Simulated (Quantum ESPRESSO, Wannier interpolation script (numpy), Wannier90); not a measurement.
# HfCo: anisotropy of the anomalous Hall effect, part 2 of 2

The moments of HfCo are set along different axes. Does the Hall vector follow them, and does its size change?

Quantum ESPRESSO and Wannier90; PBE, plane waves, spinors with spin–orbit coupling; Wannier interpolation.

So far. Step 2 (Self-consistent run, Quantum ESPRESSO): The run ends ferromagnetic, in the typed pattern. Step 7 (SCF on spinors, Quantum ESPRESSO): The run ends ferromagnetic, in the typed pattern.

## Step 9: Sums over the zone

Level of this step: Wannier interpolation of PBE plane-wave DFT on spinors with spin-orbit coupling, PseudoDojo norm-conserving fully relativistic potentials; rigid bands, intrinsic parts; majority spin along the axis (Wannier interpolation script (numpy)).

The same sums are made on Wannier90's model.

Contents of berry.in:

```
seed = w
model = wannier90
reduce_mesh = true
fermi_energy = 17.14326
temperature = 200
threads = 4
electrons = 13
moments = -0.029 -0.029 -0.029  0.531 0.531 0.531
meshes = 32 32 32  68 68 68  100 100 100
outer_window = 8.66 58.46
frozen_window = 8.66 20.14
l_leaves_out = 2 5  # p shells of the metals
broadening = 0.1
plane = -0.5 -0.0 -0.5  1 0 0  0 0 1
plane_points = 61
node_window = 0.2
node_mesh = 14
```

Launch:

```sh
$ python berry.py berry.in
```

What it wrote:

```text
Wannier interpolation of Berry-phase quantities

 bands 74, functions 36, k-points 64 (4 4 4), neighbours 6
 states in the outer window: 64 to 72; frozen: 16 to 22
 subspace: Omega_I = 28.5075 A^2 [...]; least singular value of the projections 5.21e-02; [...]; share on the trial orbitals 0.9607
 total spread 50.2382 A^2
   n      centre (A)                     spread (A^2)
   1    1.5820    1.5820    1.5820     2.2965
   2    1.5820    1.5820    1.5820     2.2963
   3    1.5820    1.5820    1.5820     2.4003
   4    1.5820    1.5820    1.5820     2.3960
   5    1.5820    1.5820    1.5820     2.4004
   6    1.5820    1.5820    1.5820     2.3960
[...]
sums are averaged over 12 operations of the point group (6 with time reversal)
 Fermi level of the model for 13 electrons at 200 K: 17.0971 eV (-46 meV from the typed one)
 model ready after 11 s

 anomalous Hall conductivity at the Fermi level (S/cm)
   mesh            T = 0: yz          zx          xy    |  T: yz          zx          xy       seconds   points summed
   32   32   32        110.0       110.0       110.0  |        81.5        81.5        81.5      16.5     32768
   68   68   68         97.0        97.0        97.0  |        71.3        71.3        71.3      15.4     31296
  100  100  100        113.1       113.1       113.1  |        54.9        54.9        54.9      54.0     94016
 mesh 32 32 32: spin Hall z:xy x:yz y:zx     447.5     447.5     447.5; orbital    2734.6    2734.6    2734.6; Nernst  -0.253  -0.253  -0.253
 mesh 68 68 68: spin Hall z:xy x:yz y:zx     435.1     435.1     435.1; orbital    2741.4    2741.4    2741.4; Nernst  -1.181  -1.181  -1.181
 mesh 100 100 100: spin Hall z:xy x:yz y:zx     420.9     420.9     420.9; orbital    2743.0    2743.0    2743.0; Nernst  -0.983  -0.983  -0.983
 largest part removed by the averaging on the shifted mesh 32 32 32 (noise of model and mesh): ahc 142, shc 64, ohc 69

 at the Fermi level, T = 200 K: states below 13.000, density of states 1.601 /eV a cell
 anomalous Nernst conductivity yz zx xy (A/(m K)):    -0.983    -0.983    -0.983
 plasma energies xx yy zz (eV):    4.627    4.627    4.627
 spin moment of the model (muB):    0.488    0.488    0.488
 orbital moment about the atoms (muB):   0.0396   0.0396   0.0396
 spin Hall conductivity ((hbar/e) S/cm); rows current, columns field
   x         0.0      -17.1       17.1
            15.8       24.4      420.9
           -15.8     -420.9      -24.4
   y       -24.4      -15.8     -420.9
            17.1        0.0      -17.1
           420.9       15.8       24.4
   z        24.4      420.9       15.8
          -420.9      -24.4      -15.8
           -17.1       17.1        0.0
 orbital (atom-centred) Hall conductivity ((hbar/e) S/cm); rows current, columns field
   x         0.0        2.8       -2.8
            -3.0        3.8     2743.0
             3.0    -2743.0       -3.8
   y        -3.8        3.0    -2743.0
            -2.8        0.0        2.8
          2743.0       -3.0        3.8
   z         3.8     2743.0       -3.0
         -2743.0       -3.8        3.0
             2.8       -2.8        0.0
[...]
curvature map on 61 x 61 points: largest |Omega| x y z (A^2)       28.3      428.6       28.3

 touching points of neighbouring bands within 0.2 eV: 40 found (4 s; the search isn't exhaustive)
    k (fractional)              lower band  E-EF (eV)  Chern number
  -0.4953  -0.4953   0.4953       15      -0.079 line or unresolved
  -0.4953   0.4953  -0.4953       15      -0.079 line or unresolved
  -0.4953   0.4953   0.4953       15      -0.079 line or unresolved
   0.2527   0.4763   0.2527       14       0.097 line or unresolved
   0.2527   0.2527   0.4763       14       0.097 line or unresolved
   0.4763   0.2527   0.2527       14       0.097 line or unresolved
   0.0562  -0.0474  -0.3518       13      -0.106 line or unresolved
  -0.0474   0.0562  -0.3518       13      -0.106 line or unresolved
  -0.3518  -0.0474   0.0562       13      -0.106 line or unresolved
  -0.3518   0.0562  -0.0474       13      -0.106 line or unresolved
   0.0562  -0.3518  -0.0474       13      -0.106 line or unresolved
  -0.0474  -0.3518   0.0562       13      -0.106 line or unresolved
   0.1049   0.1049  -0.4703       14       0.081 line or unresolved
   0.1049  -0.4703   0.1049       14       0.081 line or unresolved
  -0.4703   0.1049   0.1049       14       0.081 line or unresolved
   0.4953  -0.4953  -0.4953       15      -0.079 line or unresolved
  -0.4965   0.0848  -0.4965       12      -0.070       +1
  -0.4965  -0.4965   0.0848       12      -0.070       +1
   0.0848  -0.4965  -0.4965       12      -0.070       +1
  -0.4985  -0.4809   0.1432       14       0.059       -1
  -0.4985   0.1432  -0.4809       14       0.059 line or unresolved
   0.1432  -0.4985  -0.4809       14       0.059 line or unresolved
   0.4729   0.4995  -0.0673       12       0.021 line or unresolved
  -0.0673   0.4729   0.4995       12       0.021       +1
   0.4995  -0.0673   0.4729       12       0.021 line or unresolved
  -0.4998   0.1626  -0.3882       14       0.050 line or unresolved
  -0.3882  -0.4998   0.1626       14       0.050 line or unresolved
  -0.3882   0.1626  -0.4998       14       0.050 line or unresolved
   0.1626  -0.4998  -0.3882       14       0.050 line or unresolved
  -0.4998  -0.3882   0.1626       14       0.050 line or unresolved
   0.1626  -0.3882  -0.4998       14       0.050 line or unresolved
  -0.1376   0.4953   0.4953       14       0.111       -1
   0.4953   0.4953  -0.1376       14       0.111       -1
   0.4953  -0.1376   0.4953       14       0.111       -1
  -0.4995  -0.1773  -0.3604       14       0.055 line or unresolved
  -0.4995  -0.3604  -0.1773       14       0.055 line or unresolved
  -0.1773  -0.3604  -0.4995       14       0.055 line or unresolved
  -0.3604  -0.1773  -0.4995       14       0.055 line or unresolved
  -0.1773  -0.4995  -0.3604       14       0.055 line or unresolved
  -0.3604  -0.4995  -0.1773       14       0.055 line or unresolved

 done after 105 s
```

Run time: 1.8 min. Hardware: 4 threads of AMD EPYC 9R14 (Zen 4), shared host; peak memory 0.36 GiB; 6.5 min of CPU time.

The model could not be held against a path, so its sums are not taken as properties.

This step gave:

```
least singular value of the projections : 0.05212
```

## Step 10: Summary of results

```yaml
comparison: none obtained
```

In words: Fewer than two runs gave values that stand (spin along (0.00, 0.00, 1.00): the model could not be checked on a path and spin along (0.58, 0.58, 0.58): the model could not be checked on a path), so the series gives no comparison.

[Logs and program files are shortened in this print: banners, set-up blocks, solver, clock and traceback lines can be left out without a mark of their own.]

[Logs are printed without paths, hosts, clocks, repeated set-up lines and the standing remarks that a program may print on its own settings, such as how far it seeks lower states.]

[Hosts, paths, dates, database ids (printed as entryN), source tags and the programs' standing remarks are cut or masked in the printed files.]

[Where a cell is said to come from a database of computed structures, the database is the Materials Project.]

[Lattice constants of own cells that a recipe calls measured were typed without a cited source.]

[This study's Quantum ESPRESSO runs used version 7.5.]
